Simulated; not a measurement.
# Charge state +2 of V_S in Li2S (Fm-3m)

Wanted: the geometry of V_S at charge +2 in Li2S (Fm-3m), and the states that it brings. We take a cell of 384 host atoms with 1 S taken out.

Program: an electronic-structure code. Level of theory: plane-wave PAW DFT, r2SCAN; relaxation and single points of a defect supercell at fixed charge in a uniform background. Results are calculated unless marked as measured.

Report form: the programs' logs are mostly left out.

## (1) Starting point

The cell holds 383 atoms: 256 Li and 127 S. Cell: a = 19.713 Å, b = 19.713 Å, c = 19.713 Å, α = 109.5°, β = 109.5°, γ = 109.5°. It derives from Li2S (space group Fm-3m). Nearest the centre at fractional (0.500, 0.500, 0.500): Li16 at 2.46 Å, Li260 at 2.46 Å, Li173 at 2.46 Å, Li358 at 2.46 Å, Li338 at 2.46 Å, Li337 at 2.46 Å, Li305 at 2.46 Å, Li341 at 2.46 Å. The cell carries charge +2.

The host's dielectric constants go in as inputs: 3.95 for the electrons alone, 7.68 with the ions, computed on the host (DFPT, PBEsol).

The cell's shortest repeat is 19.7 Å.

## (2) The atoms on their starting sites, r2SCAN

The cell holds 2 electrons fewer than the neutral one, with a uniform background that keeps it neutral on the whole.

Input file qp2.ideal/input.yaml:

```yaml
crystal:
  lattice:
    - [-5.69054241, 5.69054241, 5.69054241]
    - [5.69054241, -5.69054241, 5.69054241]
    - [5.69054241, 5.69054241, -5.69054241]
  atoms:
    - { symbol: Li, position: [0.0, 0.0, 0.25] }
    - { symbol: Li, position: [0.0, 0.25, 0.0] }
    - { symbol: Li, position: [0.0, 0.5, 0.75] }
    - { symbol: Li, position: [0.0, 0.75, 0.5] }
    - { symbol: Li, position: [0.25, 0.0, 0.0] }
    - { symbol: Li, position: [0.25, 0.25, 0.75] }
    - { symbol: Li, position: [0.25, 0.5, 0.5] }
    - { symbol: Li, position: [0.25, 0.75, 0.25] }
[... 36 atom lines left out ...]
    - { symbol: S, position: [0.75, 0.0, 0.25] }
    - { symbol: S, position: [0.75, 0.25, 0.0] }
    - { symbol: S, position: [0.75, 0.5, 0.75] }
    - { symbol: S, position: [0.75, 0.75, 0.5] }
  supercell: [2, 2, 2]
  defects: [{ vacancy: 368 }]
total_charge: 2
basis:
  ecutwfc: 500
  xc_grid: 2
hamiltonian:
  xc: r2scan
kpoints:
  mp_grid: { grid: [1, 1, 1] }
scf:
  occupations: { method: fermi_dirac, width: 0.01 }
  max_iter: 80
output:
  forces: true
  charged_corrections:
    epsilon: 3.95
    static_epsilon: 7.68
    defect_position: [0.5, 0.5, 0.5]
  eigenvalues: true
checkpoint:
  write: "../qp2.ideal.run"
  compress: false
  write_wavefunctions: false
  write_every: 100000
```

Launch:

```sh
dft run input.yaml --threads 32 --pin off --max-ram 84787MiB --backend cuda --events-out ev --progress --plain --runs-dir out --max-vram 78GiB
```

Run time: 7.5 s. Hardware: 1 × NVIDIA GB200 with 32 threads of Arm Neoverse V2, shared host; peak memory 2.4 GiB.

## (3) Relaxation

Each atom starts 0.05 Å or so off its site in a random direction: a symmetric start keeps its symmetry, and would miss off-centre moves and Jahn–Teller distortions.

A first try with fixed occupations did not converge (80 cycles in all, 13 s). This run has a Fermi–Dirac width of 0.01 eV.

qp2.relax_smeared/input.yaml, as its differences from qp2.ideal/input.yaml of step 2:

```diff
@@ -73,7 +73,10 @@
     defect_position: [0.5, 0.5, 0.5]
-  eigenvalues: true
+relax:
+  f_tol: 0.02
+  max_steps: 60
+  random_displacement: { amplitude: 0.05, seed: 19 }
 checkpoint:
-  write: "../qp2.ideal.run"
+  write: "../qp2.relax_smeared.run"
   compress: false
-  write_wavefunctions: false
+  write_wavefunctions: true
   write_every: 100000
```

Run time: 24 s. Hardware: 1 × NVIDIA GB200 with 32 threads; peak memory 6.7 GiB.

The steps of the relaxation:

```tsv
step	energy less that of the first step (eV)	largest force component (eV/Å)
1	0.0000	0.9232
2	-3.2857	0.4365
3	-4.4225	0.0915
4	-4.4887	0.0325
5	-4.4925	0.0052
```

The atoms that moved most (Å, from the sites as typed, ahead of the random displacement, the mean shift of all atoms taken out):

```tsv
atom	dx	dy	dz	length
Li337	0.257	0.257	-0.257	0.444
Li16	-0.257	-0.256	-0.257	0.444
Li341	-0.257	0.257	0.256	0.444
Li338	0.257	-0.256	0.256	0.444
Li260	-0.256	0.256	-0.256	0.444
Li305	-0.256	-0.256	0.256	0.444
Li358	0.256	0.256	0.256	0.444
Li173	0.256	-0.256	-0.256	0.444
```

The largest force component ends at 0.0052 eV/Å, within the tolerance of 0.02 eV/Å. The energy fell by 4.49 eV, counted from the randomly displaced start.

Neighbours of the ideal centre at the end:

```tsv
atom	distance (Å)
Li173	2.906
Li338	2.907
Li16	2.908
Li305	2.908
Li358	2.908
Li337	2.908
Li260	2.910
Li341	2.910
```

## (4) Levels and charges at this geometry

The energy is taken again at one point at (¼, ¼, ¼), on the same structure. This run also reports how far each state near the gap is spread.

The sampling is now one point at (¼, ¼, ¼).

Input file qp2.quarter/input.yaml:

```yaml
crystal:
  checkpoint: "../qp2.relax_smeared.run"
  host: checkpoint
total_charge: 2
basis:
  ecutwfc: 500
  xc_grid: 2
hamiltonian:
  xc: r2scan
kpoints:
  mp_grid: { grid: [1, 1, 1], shift: [0.25, 0.25, 0.25] }
scf:
  occupations: { method: fermi_dirac, width: 0.01 }
  max_iter: 80
output:
  forces: true
  charged_corrections:
    epsilon: 3.95
    static_epsilon: 7.68
    defect_position: [0.5, 0.5, 0.5]
  eigenvalues: true
  eigenstates: { localisation: true }
checkpoint:
  read: "../qp2.relax_smeared.run"
  write: "../qp2.quarter.run"
  compress: false
  write_wavefunctions: false
  write_every: 100000
```

Run time: 24 s. Hardware: 1 × NVIDIA GB200 with 32 threads; peak memory 6.1 GiB.

Under r2SCAN at one point at (¼, ¼, ¼) the largest force component on this structure is 0.01 eV/Å.

From eigenstates.tsv, first k-point; energies on the run's zero. The participation number counts the atoms that a state is spread over, of 383; bands count from 0.

```tsv
spin	band	energy (eV)	occupation	participation	largest share on	share
both	758	1.951	2.00	179.1	S334	0.01
both	759	2.032	2.00	132.7	S188	0.02
both	760	2.032	2.00	138.3	S89	0.02
both	761	2.032	2.00	132.6	S336	0.02
both	762	2.037	2.00	138.8	S225	0.02
both	763	2.037	2.00	138.8	S129	0.02
both	764	4.772	0.00	14.1	Li173	0.09
both	765	6.396	0.00	206.4	Li16	0.02
both	766	6.396	0.00	218.0	Li305	0.02
both	767	6.396	0.00	222.4	Li173	0.02
both	768	6.416	0.00	156.8	Li260	0.02
```

Under r2SCAN at one point at (¼, ¼, ¼), the highest filled state is spread over 139 of 383 atoms, and the lowest empty one, 2.74 eV above it, is spread over 14 of 383 atoms.

## (5) Single point

Defect states can disperse in a cell of this size, so the energy is taken again at a 2×2×2 shifted mesh, on the relaxed structure.

The sampling is now a 2×2×2 shifted mesh.

Input file qp2.mesh/input.yaml:

```yaml
crystal:
  checkpoint: "../qp2.relax_smeared.run"
  host: checkpoint
total_charge: 2
basis:
  ecutwfc: 500
  xc_grid: 2
hamiltonian:
  xc: r2scan
kpoints:
  mp_grid: { grid: [2, 2, 2], shift: [0.5, 0.5, 0.5] }
scf:
  occupations: { method: fermi_dirac, width: 0.01 }
  max_iter: 80
output:
  forces: true
  charged_corrections:
    epsilon: 3.95
    static_epsilon: 7.68
    defect_position: [0.5, 0.5, 0.5]
  eigenvalues: true
checkpoint:
  read: "../qp2.relax_smeared.run"
  write: "../qp2.mesh.run"
  compress: false
  write_wavefunctions: false
  write_every: 100000
```

The job ended after 48 s (1 × NVIDIA GB200 with 32 threads; peak memory 3.1 GiB; 58 s of CPU time).

Under r2SCAN at a 2×2×2 shifted mesh the largest force component on this structure is 0.01 eV/Å. Filled and empty levels lie 2.73 eV apart.

From the caveats of place-levels on the r2SCAN run of this state at a 2×2×2 shifted mesh, each cut to its opening words:

- charge +2: how wide its charge is, is not read beside other atoms or cores, and a band state would take no correction

## (6) Summary of results

| Quantity | Value |
| --- | --- |
| charge | +2 |
| total moment | none, the run has no spin polarisation |
| energy gained in the first finished relaxation of this state as set up | 4.49 eV, from the randomly displaced start |
| largest displacement from the ideal sites | 0.44 Å |
| atoms nearest to the centre | Li 2.91, Li 2.91, Li 2.91, Li 2.91, Li 2.91, Li 2.91, Li 2.91, Li 2.91 Å |
| correction by place-levels, image charge and alignment (r2SCAN) | 0.54 eV |
| highest filled state at the first k-point | spread over 139 of 383 atoms |
| lowest empty state at the first k-point | 2.74 eV above it, spread over 14 of 383 atoms |

**Reading.** At charge +2 the cell relaxes by 4.49 eV from its start (a figure that depends in part on that start) in its first finished relaxation; after the last one (r2SCAN) atoms stand up to 0.44 Å from the ideal sites; at the first k-point the highest filled state is spread over 139 of 383 atoms and the lowest empty one lies 2.74 eV above it. place-levels (r2SCAN) holds charge +2 at 0 μB, and puts (+2/+1) at 1.51 eV above the valence top, with a gap of 3.87 eV. Counted from the ideal sites, the relaxation gains 2.62 eV. Under r2SCAN at the zone centre alone, the place-levels run that reads this state adds a band-filling term of -0.81 eV, which it does where it finds carriers beyond a band edge of the host. Under r2SCAN, the energy fell by 4.493 eV from the randomly displaced start; against the sites as typed, Li337 ends farthest off, by 0.44 Å, once the mean shift is taken out. Fixed occupations did not converge here, and a width of 0.01 eV did. Limits: r2SCAN makes the gap too small and tends to spread out bound carriers.

[Logs are printed without paths, hosts, clocks, repeated set-up lines and the standing remarks that a program may print on its own settings, such as how far it seeks lower states.]

[Hosts, paths, dates, database ids (printed as entryN), source tags and the programs' standing remarks are cut or masked in the printed files.]

[A defect's name tells the site on which it was built; relaxed atoms can leave that site.]

[For some hosts the program warned that the k-mesh of the response run may be too coarse for force constants and the static dielectric constant; such warnings are not shown here.]
